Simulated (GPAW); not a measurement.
# How MgTe absorbs and reflects light

Aim: the dielectric function of MgTe, and the optical constants that follow from it.

Calculated with GPAW 26.7.0; DFT, LDA, plane-wave PAW (GPAW data sets), scalar-relativistic, RPA, optical limit.

Most raw output is cut from this account.

## Step 1: The starting structure

The structure is hexagonal, space group P6_3mc (No. 186). Conventional cell: a = 4.520 Å, b = 4.520 Å, c = 7.330 Å, α = 90.00°, β = 90.00°, γ = 120.00°. Te has 4 Mg at 2.74 to 2.82 Å nearest. Nearest to Mg lie 4 Te at 2.74 to 2.82 Å. Farther neighbours and most contacts between anions are not listed.

As a file:

```cif
data_structure
_symmetry_space_group_name_H-M 'P 1'
_symmetry_Int_Tables_number 1
_cell_length_a 4.5200
_cell_length_b 4.5200
_cell_length_c 7.3300
_cell_angle_alpha 90.000
_cell_angle_beta 90.000
_cell_angle_gamma 120.000
_cell_volume 129.69
loop_
_atom_site_label
_atom_site_type_symbol
_atom_site_fract_x
_atom_site_fract_y
_atom_site_fract_z
_atom_site_occupancy
Te1 Te 0.66667 0.33333 0.88500 1
Te2 Te 0.33333 0.66667 0.38500 1
Mg3 Mg 0.66667 0.33333 0.50000 1
Mg4 Mg 0.33333 0.66667 0.00000 1
```

## Step 2: Ground state

The self-consistent density comes first; it also tells whether there is a gap, which decides the occupations and the need for a Drude term.

This step: DFT, LDA, plane-wave PAW (GPAW data sets), scalar-relativistic, ground state (GPAW 26.7.0).

gs.py

```python
from ase import Atoms
from ase.dft.bandgap import bandgap
from gpaw import GPAW, PW, FermiDirac

atoms = Atoms(['Te', 'Te', 'Mg', 'Mg'],
              cell=[[4.519999999997, 0.000000000000, 0.000000000000],
                    [-2.259999999998, 3.914434825103, 0.000000000000],
                    [0.000000000000, 0.000000000000, 7.330000000000]],
              scaled_positions=[[0.666666666667, 0.333333333333, 0.885000000000],
                                [0.333333333333, 0.666666666667, 0.385000000000],
                                [0.666666666667, 0.333333333333, 0.500000000000],
                                [0.333333333333, 0.666666666667, 0.000000000000]],
              pbc=[True, True, True])
atoms.calc = GPAW(mode=PW(400), xc='LDA', kpts={'size': (6, 6, 3), 'gamma': True},
                  occupations=FermiDirac(0.05), maxiter=150, txt='gs.txt')
print('energy (eV)', atoms.get_potential_energy())
print('Fermi level (eV)', atoms.calc.get_fermi_level())
print('valence electrons', atoms.calc.get_number_of_electrons())
print('gap (eV)', bandgap(atoms.calc, output=None)[0])
print('direct gap (eV)', bandgap(atoms.calc, direct=True, output=None)[0])
atoms.calc.write('gs.gpw')
```

Run with:

```sh
$ OMP_NUM_THREADS=1 python gs.py
```

Elapsed: 17 s, on 1 thread of Arm Neoverse V1, shared host; peak memory 0.16 GiB.

This step gave:

- energy: -14.77 eV
- Fermi energy: 3.224 eV
- gap on the k-mesh: 2.329 eV
- direct gap on the mesh: 2.329 eV
- electrons: 32

There is a gap, 2.33 eV on this mesh (points off the mesh can give less), so no carriers' term is needed.

## Step 3: Bands for the response

At the fixed density, many empty bands are solved on the mesh of the response, since the spectrum sums over them.

This step: DFT, LDA, plane-wave PAW (GPAW data sets), scalar-relativistic, bands at fixed density (GPAW 26.7.0).

nscf.py

```python
from ase.dft.bandgap import bandgap
from gpaw import GPAW, FermiDirac

calc = GPAW('gs.gpw').fixed_density(kpts={'size': (12, 12, 6), 'gamma': True}, nbands=82, convergence={'bands': 76},
                                    occupations=FermiDirac(0.001), txt='nscf.txt')
print('gap (eV)', bandgap(calc, output=None)[0])
print('direct gap (eV)', bandgap(calc, direct=True, output=None)[0])
print('top band over the Fermi level (eV)', min(calc.get_eigenvalues(kpt=k)[75] for k in range(len(calc.get_ibz_k_points()))) - calc.get_fermi_level())
calc.write('full.gpw', mode='all')
```

Run with:

```sh
$ OMP_NUM_THREADS=1 python nscf.py
```

The job ended after 13 min (1 thread; peak memory 0.52 GiB).

## Step 4: Dielectric function, RPA

Transitions between filled and empty bands, summed over the zone, give the optical response, so mesh, band count and broadening shape it.

The induced potential is part of this response.

This step: DFT, LDA, plane-wave PAW (GPAW data sets), scalar-relativistic, RPA, optical limit (GPAW 26.7.0).

df.py

```python
from gpaw.response.df import DielectricFunction

df = DielectricFunction('full.gpw', frequencies={'type': 'nonlinear', 'domega0': 0.03, 'omega2': 8},
                        ecut=30,
                        eta=0.2,
                        nbands=76,
                        txt='df.txt')
for direction in ['x', 'z']:
    df.get_dielectric_function(xc='RPA', direction=direction, filename=f'df_{direction}.csv')
```

Run with:

```sh
$ OMP_NUM_THREADS=1 python df.py
```

Wall time 75 s (1 thread); peak memory 0.27 GiB.

Numbers from this step:

| Property | Result |
| --- | --- |
| electronic dielectric constant ε∞, mean over x, y and z (by symmetry where fewer were run) | 5.289 |
| main peak of Im epsilon, first axis | 4.455 eV |
| centre of weight of the strongest loss peak in the window | 13.26 eV |

Some rows of df_x.csv (energy; Re and Im without local fields; Re and Im with them):

```text
0.000000, 6.154171, 0.000000, 5.218270, 0.000000
0.555532, 6.221975, 0.050082, 5.272406, 0.040015
1.143969, 6.458084, 0.115659, 5.461318, 0.092761
1.768324, 6.968524, 0.229333, 5.872478, 0.186225
2.431988, 8.027122, 0.619041, 6.730367, 0.535379
3.138794, 9.874256, 1.941992, 8.104826, 1.698412
3.893091, 12.009048, 7.354530, 9.388437, 5.827377
4.699832, 3.268193, 12.608422, 2.991045, 9.537658
5.564682, 0.206582, 8.627544, 0.664870, 6.017376
6.494155, -2.504670, 6.590076, -0.523269, 5.033486
7.495775, -2.548865, 3.492273, -1.133214, 3.387583
8.578281, -2.033843, 1.792445, -1.328334, 2.175581
9.751884, -1.285367, 1.000106, -0.973743, 1.276752
11.028587, -0.653102, 0.594107, -0.498981, 0.717872
12.422601, -0.130738, 0.504476, 0.018640, 0.471998
13.950874, 0.048987, 0.362463, 0.204323, 0.353994
15.633783, 0.204860, 0.302150, 0.386392, 0.324452
17.496047, 0.337787, 0.218083, 0.515080, 0.271245
19.567954, 0.463252, 0.149342, 0.607141, 0.244731
```

Values under the direct gap are tails of Lorentzian lines. Im ε against photon energy; read off at these points:

```tsv
photon energy (eV)	E ∥ x	E ∥ z
0.00	0	0
0.50	0.0358	0.0410
1.00	0.0781	0.0905
1.50	0.138	0.165
2.00	0.248	0.329
2.50	0.597	0.863
3.00	1.35	1.45
3.50	2.89	3.72
4.00	6.78	8.81
4.38	9.96	10.8
4.50	10.1	10.0
5.00	7.91	7.12
5.50	6.08	6.21
6.00	5.78	5.59
6.50	5.03	4.55
7.00	4.27	4.35
7.50	3.38	3.32
8.00	2.99	2.88
8.50	2.29	2.18
9.00	1.86	1.57
9.50	1.50	1.49
10.00	1.13	1.09
10.50	0.894	0.994
11.00	0.730	0.730
11.50	0.552	0.629
12.00	0.454	0.584
12.50	0.471	0.452
13.00	0.462	0.441
13.50	0.419	0.360
14.00	0.347	0.340
14.50	0.329	0.312
15.00	0.385	0.316
15.50	0.338	0.339
16.00	0.324	0.313
16.50	0.310	0.270
17.00	0.283	0.286
17.50	0.271	0.267
18.00	0.261	0.273
18.50	0.252	0.255
19.00	0.251	0.253
19.50	0.243	0.249
```

Table of Re ε by photon energy:

```tsv
photon energy (eV)	E ∥ x	E ∥ z
0	5.22	5.43
1	5.40	5.64
2	6.11	6.50
3	7.75	8.23
4	9.22	8.72
5	0.736	1.80
6	0.0160	-0.484
7	-1.20	-1.01
8	-1.32	-1.18
9	-1.10	-0.998
10	-0.862	-0.704
11	-0.508	-0.448
12	-0.0952	-0.144
13	0.0897	0.0512
14	0.216	0.235
15	0.358	0.369
16	0.430	0.418
17	0.469	0.507
18	0.534	0.546
19	0.576	0.577
```

The refractive index n and extinction k by photon energy:

```tsv
photon energy (eV)	n, E ∥ x	k, E ∥ x	n, E ∥ z	k, E ∥ z
0	2.28	0	2.33	0
1	2.32	0.0168	2.38	0.0191
2	2.47	0.0502	2.55	0.0645
3	2.79	0.241	2.88	0.251
4	3.21	1.05	3.25	1.36
5	2.08	1.90	2.14	1.66
6	1.70	1.70	1.60	1.75
7	1.27	1.68	1.31	1.65
8	0.987	1.52	0.983	1.47
9	0.727	1.28	0.657	1.20
10	0.530	1.07	0.546	1.00
11	0.437	0.836	0.452	0.807
12	0.429	0.529	0.478	0.611
13	0.529	0.436	0.497	0.443
14	0.559	0.310	0.569	0.299
15	0.665	0.289	0.654	0.242
16	0.696	0.233	0.686	0.228
17	0.713	0.199	0.738	0.194
18	0.751	0.174	0.760	0.179
19	0.776	0.162	0.777	0.163
```

The reflectivity at normal incidence has structure finer than the step of the table below, so its rows give means over 1 eV, whole bins alone (the curve runs from 0 to 19.9 eV). Peaks (eV: height): E ∥ x 4.9: 37.6, 9.8: 39.7; E ∥ z 4.5: 39.1, 8.6: 42.7, 9.7: 39.2.

Table of reflectivity at normal incidence by photon energy; means over each step:

```tsv
photon energy (eV)	E ∥ x (%)	E ∥ z (%)
1	15.9	16.7
2	18.1	19.2
3	22.9	24.2
4	31.9	34.5
5	35.4	33.9
6	32.7	34.0
7	35.1	34.6
8	36.3	36.8
9	37.8	38.0
10	39.0	36.1
11	36.3	33.5
12	26.7	26.9
13	16.1	19.4
14	11.0	11.3
15	6.67	6.46
16	5.27	5.18
17	4.04	3.57
18	2.97	2.88
19	2.34	2.38
```

Values under the direct gap are tails of Lorentzian lines. Table of loss function −Im 1/ε at q → 0 by energy loss; read off at these points:

```tsv
energy loss (eV)	E ∥ x	E ∥ z
0.00	0	0
0.50	0.00129	0.00136
1.00	0.00268	0.00284
1.50	0.00430	0.00466
2.00	0.00664	0.00777
2.50	0.0127	0.0160
3.00	0.0218	0.0207
3.50	0.0318	0.0331
4.00	0.0518	0.0573
4.50	0.0818	0.0961
5.00	0.125	0.132
5.50	0.163	0.160
6.00	0.173	0.177
6.50	0.197	0.214
7.00	0.217	0.218
7.50	0.266	0.264
8.00	0.280	0.297
8.50	0.324	0.304
9.00	0.398	0.453
9.50	0.447	0.471
10.00	0.559	0.646
10.50	0.744	0.758
11.00	0.924	0.996
11.50	1.32	1.30
12.00	2.11	1.61
12.50	2.11	2.15
13.00	2.09	2.24
13.34	2.12	2.51
13.50	2.10	2.46
13.86	2.15	2.11
14.00	2.08	1.99
14.50	1.44	1.65
15.00	1.39	1.34
15.50	1.35	1.18
16.00	1.12	1.15
16.50	1.07	0.961
17.00	0.944	0.844
17.50	0.800	0.782
18.00	0.739	0.732
18.50	0.664	0.686
19.00	0.637	0.637
19.50	0.573	0.603
```

At chosen wavelengths:

```tsv
wavelength (nm)	n x	k x	R (%) x	1/α x	n z	k z	R (%) z	1/α z
1550	2.31	0.013	15.7	9.5 µm	2.36	0.015	16.4	8.4 µm
1064	2.34	0.020	16.1	4.2 µm	2.39	0.023	16.8	3.6 µm
532	2.57	0.085	19.3	499 nm	2.65	0.123	20.5	343 nm
405	2.83	0.261	23.1	124 nm	2.93	0.281	24.5	115 nm
308	3.22	1.093	32.2	22 nm	3.24	1.407	35.0	17 nm
248	2.08	1.899	36.5	10 nm	2.14	1.664	32.2	12 nm
193	1.53	1.673	33.5	9.2 nm	1.42	1.663	34.1	9.2 nm
```

Below the direct gap, k and the depth come from the tails of the Lorentzian lines, not from transitions.

Rows near the edge hang on the gap, which this functional as a rule makes too small, and phonon-assisted absorption is left out.

At 1064 nm the birefringence n(z) − n(x) is +0.053: the crystal is uniaxial positive at this level.

## Step 5: Outcome

```
electronic dielectric constant ε∞, mean over x, y and z (by symmetry where fewer were run) (RPA) : 5.29
main peak of Im epsilon, first axis                                                              : 4.46 eV
centre of weight of the strongest loss peak in the window, first axis                            : 13.3 eV
```

What this shows: At this level (LDA, RPA) MgTe has a mean ε∞ = 5.29 and n = 2.31 at 1550 nm (E ∥ x), and Im ε peaks at 4.5 eV (E ∥ x). On the mesh the gap is 2.33 eV and the least direct gap 2.33 eV. Local fields change the static value along x from 6.15 to 5.22 (-15 %). The static values by axis are 5.22 (x), 5.43 (z). At 1064 nm the birefringence n(z) − n(x) is +0.053: the crystal is uniaxial positive at this level. Excitons and phonon-assisted transitions are missing; LDA gaps are as a rule too small, which pulls the onset down and ε∞ up. Spin-orbit coupling is left out although heavy atoms are present. The sum runs over mesh points, so small or evenly spaced maxima can still be ripples of the mesh.

[Machine, clock and banner lines and Python warnings are left out of the logs.]

[Logs are printed without paths, hosts, clocks, repeated set-up lines and the standing remarks that a program may print on its own settings, such as how far it seeks lower states.]

[Hosts, paths, dates, database ids (printed as entryN), source tags and the programs' standing remarks are cut or masked in the printed files.]
